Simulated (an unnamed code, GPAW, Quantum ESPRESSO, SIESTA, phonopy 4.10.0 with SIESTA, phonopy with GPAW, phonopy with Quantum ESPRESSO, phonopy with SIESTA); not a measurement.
# AgI (Fm-3m): modes at Γ in several programs, part 3 of 3

Wanted: relaxed cell and Γ modes of AgI (Fm-3m), from more than one program.

Quantum ESPRESSO 7.5; DFT LDA, scalar-relativistic, plane waves, JTH PAW pseudopotentials (first level; the others are named where they enter).

So far, highest optical zone-centre mode (no LO-TO term) (cm⁻¹): step 5 (from forces to phonons, Quantum ESPRESSO LDA (own cell)) 77.3; step 7 (force constants by phonopy, GPAW LDA) 76.8; step 11 (force constants by phonopy, SIESTA LDA SZP (own cell)) 84.2.

## (13) Forces on displaced atoms, SIESTA LDA TZP

Strictly confined atomic orbitals (TZP) keep the basis small; forces then carry an error of the basis and a ripple from the real-space grid.

This step: DFT LDA, numerical atomic orbitals (TZP), PseudoDojo norm-conserving pseudopotentials converted to PSML (SIESTA 5.4.2).

forces.py

```python
import os
import numpy as np
from ase.io import read, write
from ase.units import Rydberg
from ase.calculators.siesta import Siesta
from ase.calculators.siesta.parameters import Species
from glob import glob

def calculator(label):
    return Siesta(label='siesta', directory=label, command='mpirun -n 2 siesta < PREFIX.fdf > PREFIX.out', xc='PW92', basis_set='TZP',
                  energy_shift=0.01 * Rydberg, mesh_cutoff=800 * Rydberg, spin='non-polarized', pseudo_path=os.path.abspath('pseudo'), symlink_pseudos=True,
                  species=[Species(symbol=e, basis_set='TZP', pseudopotential=e + '.psml') for e in ['Ag', 'I']],
                  fdf_arguments={'kgrid.MonkhorstPack': ['10 0 0 0.0', '0 10 0 0.0', '0 0 10 0.0'], 'SCF.DM.Tolerance': 1e-6, 'MaxSCFIterations': 200, 'SCF.MustConverge': True,
                                 'ElectronicTemperature': '0.01 eV', 'SCF.Mixer.Weight': 0.2, 'SCF.Mixer.History': 8, 'Diag.ParallelOverK': True,
                                 'Grid.CellSampling': ['0.5 0.5 0.0', '0.5 0.0 0.5', '0.0 0.5 0.5']})

forces = []
for name in sorted(glob('POSCAR-*')):
    atoms = read(name, format='vasp')
    atoms.calc = calculator(name.replace('POSCAR', 'disp'))
    forces.append(atoms.get_forces())
    print(name, 'energy', round(atoms.get_potential_energy(), 6), 'eV  largest force', round(float(abs(forces[-1]).max()), 5), 'eV/A', flush=True)
np.save('forces.npy', np.array(forces))
```

POSCAR

```
Ag I 
 1.0000000000000000
    -2.9546164999999984    0.0000000000000000    2.9546164999999989
     0.0000000000000000    2.9546165000000006    2.9546164999999989
    -2.9546164999999989    2.9546165000000006    0.0000000000000000
 Ag  I  
   1   1
Direct
  0.0000000000000000  0.0000000000000000 -0.0000000000000000
  0.5000000000000000  0.5000000000000000  0.5000000000000000
```

displace.py

```python
import phonopy
from phonopy.interface.calculator import read_crystal_structure, write_supercells_with_displacements

cell, info = read_crystal_structure('POSCAR', interface_mode='vasp')
ph = phonopy.Phonopy(cell, supercell_matrix=[1, 1, 1], primitive_matrix='P')
ph.generate_displacements(distance=0.02)
write_supercells_with_displacements('vasp', ph.supercell, ph.supercells_with_displacements)
ph.save('phonopy_disp.yaml')
print(len(ph.supercells_with_displacements), 'displaced supercells of', len(ph.supercell), 'atoms')
```

Run with:

```console
python displace.py
python forces.py
```

Log:

```text
POSCAR-001 energy -4570.103736 eV  largest force 0.02031 eV/A
POSCAR-002 energy -4570.103714 eV  largest force 0.02025 eV/A
```

Worked out from the results:

- net force left over, by displaced cell: 1.40e-4, 0.00116 eV/Å

The largest force component is 0.020 eV/Å.

## (14) From forces to phonons, SIESTA LDA TZP

phonons.py

```python
import numpy as np
import phonopy

ph = phonopy.load('phonopy_disp.yaml', produce_fc=False, is_nac=False)
f = np.load('forces.npy')
ph.forces = f - f.mean(axis=1, keepdims=True)
ph.produce_force_constants()
ph.symmetrize_force_constants()
ph.run_qpoints([[0, 0, 0]])
print('THz', np.round(ph.qpoints.frequencies[0], 3))
ph.set_irreps([0, 0, 0], degeneracy_tolerance=0.05)
ph.show_irreps()
```

Run with:

```console
python phonons.py
```

Log:

```text
THz [-0.     0.     0.     2.432  2.432  2.432]

-------------------------------
  Irreducible representations
-------------------------------
q-point: [0. 0. 0.]
Point group: m-3m
Point group at q-point: m-3m

Original rotation matrices:

     1         2         3         4         5         6
 --------  --------  --------  --------  --------  --------
  1  0  0  -1  0  0   1  1  1  -1 -1 -1   0  1  0   0 -1  0
  0  1  0   0 -1  0   0  0 -1   0  0  1   1  0  0  -1  0  0
  0  0  1   0  0 -1  -1  0  0   1  0  0  -1 -1 -1   1  1  1

     7         8         9        10        11        12
 --------  --------  --------  --------  --------  --------
[...]
13        14        15        16        17        18
 --------  --------  --------  --------  --------  --------
[...]
37        38        39        40        41        42
[...]
43        44        45        46        47        48
[...]
Transformation matrix:

-0.500  0.000 -0.500
 0.000  0.500  0.500
 0.500  0.500  0.000

[...]
C4        S4       C4^2       sgh       C2        sgd
[...]
C4^2       sgh       C2        sgd       C3        S6
[...]
C2        sgd       C3        S6        C4        S4
[...]
C3        S6        C2        sgd       C3        S6
[...]
C4        S4        C3        S6        C4        S4
[...]
C3        S6        C2        sgd       C3        S6
 --------  --------  --------  --------  --------  --------
[...]
C2        sgd       C3        S6        C4        S4
 --------  --------  --------  --------  --------  --------
[...]
0  0 -1   0  0  1   0  0 -1   0  0  1   0  0 -1   0  0  1
  0 -1  0   0  1  0  -1  0  0   1  0  0   0  1  0   0 -1  0

Character table:

  1 (  -0.000): T1u
    ( 3,   0.0) ( 3, 180.0) ( 1,   0.0) ( 1, 180.0) ( 1, 180.0) ( 1,   0.0)
    ( 1,   0.0) ( 1, 180.0) ( 1, 180.0) ( 1,   0.0) ( 1, 180.0) ( 1,   0.0)
    ( 1, 180.0) ( 1,   0.0) ( 1, 180.0) ( 1,   0.0) ( 0,   0.0) ( 0,   0.0)
[...]
4 (   2.432): T1u
[...]
( 0,   0.0) ( 0,   0.0) ( 1, 180.0) ( 1,   0.0) ( 0,   0.0) ( 0,   0.0)
    ( 1, 180.0) ( 1,   0.0) ( 0,   0.0) ( 0,   0.0) ( 1,   0.0) ( 1, 180.0)
```

Worked out from the results:

```yaml
highest_optical_zone_centre_mode_no_lo_to_term: 81.12 cm⁻¹
lowest_optical_zone_centre_mode: 81.12 cm⁻¹
```

No LO-TO term; unit eigenvectors of the mass-weighted matrix. The modes at Γ (shares of kinetic energy by element, %):

| mode | frequency (cm⁻¹) | symmetry | Ag % | I % |
| --- | --- | --- | --- | --- |
| 1 | 0.0 | T1u | 46 | 54 |
| 2 | 0.0 | T1u | 46 | 54 |
| 3 | 0.0 | T1u | 46 | 54 |
| 4 | 81.1 | T1u | 54 | 46 |
| 5 | 81.1 | T1u | 54 | 46 |
| 6 | 81.1 | T1u | 54 | 46 |

The highest optical mode goes from 77 cm⁻¹ in the first level to 81 cm⁻¹ in the same cell.

## (15) The two compared: Quantum ESPRESSO LDA JTH PAW 40 (own cell) and SIESTA LDA TZP

The SIESTA run has an energy shift of 0.01 Ry.

Worked out from the results:

- root-mean-square difference: 3.84 cm⁻¹
- largest difference: 3.84 cm⁻¹

Optical modes, paired by symmetry label. Frequencies side by side, by row:

| q (reciprocal lattice) | mode | Quantum ESPRESSO LDA JTH PAW 40 (own cell) (cm⁻¹) | SIESTA LDA TZP (cm⁻¹) |
| --- | --- | --- | --- |
| 0 0 0 | 4 | 77.28 | 81.12 |
| 0 0 0 | 5 | 77.28 | 81.12 |
| 0 0 0 | 6 | 77.28 | 81.12 |

The largest difference on the solved modes is 3.8 cm⁻¹, 5.0 % of the first level's highest frequency, on a mode that goes from 77 to 81 cm⁻¹.

## (16) All levels side by side

Results are set side by side.

Optical modes at the zone centre, no LO-TO term. Levels:

| level | volume (Å³/atom) | highest (cm⁻¹) | median (cm⁻¹) | lowest optical (cm⁻¹) | imaginary modes |
| --- | --- | --- | --- | --- | --- |
| Quantum ESPRESSO LDA JTH PAW 40 (own cell) | 25.79 | 77.3 | 77.3 | 77.3 | 0 |
| GPAW LDA 500 | 25.79 | 76.8 | 76.8 | 76.8 | 0 |
| SIESTA LDA SZP (own cell) | 26.23 | 84.2 | 84.2 | 84.2 | 0 |
| SIESTA LDA TZP | 25.79 | 81.1 | 81.1 | 81.1 | 0 |

The highest mode spans 76.8 to 84.2 cm⁻¹ over the rows.

## (17) Summary of results

```yaml
space_group_after_relaxation: Fm-3m
highest_and_lowest_optical_mode_quantum_espresso_lda_jth_paw_40_own_cell: 77 and 77 cm⁻¹
highest_and_lowest_optical_mode_gpaw_lda_500: 77 and 77 cm⁻¹
highest_and_lowest_optical_mode_siesta_lda_szp_own_cell: 84 and 84 cm⁻¹
highest_and_lowest_optical_mode_siesta_lda_tzp: 81 and 81 cm⁻¹
highest_optical_zone_centre_mode_no_lo_to_term_first_level: 77.3 cm⁻¹
```

With Quantum ESPRESSO LDA the optical modes of AgI at the zone centre lie at 77 cm⁻¹, so it is stable at Γ. Without the LO-TO term the highest polar mode is the transverse one. In the first level's cell, GPAW LDA 500 misses Quantum ESPRESSO LDA JTH PAW 40 by 0.65 %, and SIESTA LDA TZP, the farthest, misses it by 5.0 % of its highest frequency (root mean square). Each in its own relaxed cell, SIESTA LDA SZP misses Quantum ESPRESSO LDA JTH PAW 40 by 8.9 % of its highest frequency (root mean square). Of the further levels SIESTA LDA SZP (own cell) and SIESTA LDA TZP stand closest, 4.0 % apart by the same measure. Where modes are paired by rank, a crossing of modes can hide larger changes than these shares show. The relaxed volume lies over 12 % from the listed cell, so the listed entry may be faulty or another phase. No row of the table has an imaginary mode at the zone centre; other wavevectors were not solved. No LO-TO term was added to the displaced-cell results, so polar modes near Γ lack their splitting. These are harmonic frequencies at zero temperature: anharmonic shifts and linewidths and thermal expansion are left out. Spin-orbit coupling is left out, which can matter for the heavy elements here. The unnamed code's run uses PAW files made for PBE under another functional. The structure comes from a database and need not be the phase that is stable at ambient conditions.

[Host names and launcher messages were left out of these logs when they were recorded.]

[Logs are printed without paths, hosts, clocks, repeated set-up lines and the standing remarks that a program may print on its own settings, such as how far it seeks lower states.]

[Hosts, paths, dates, database ids (printed as entryN), source tags and the programs' standing remarks are cut or masked in the printed files.]
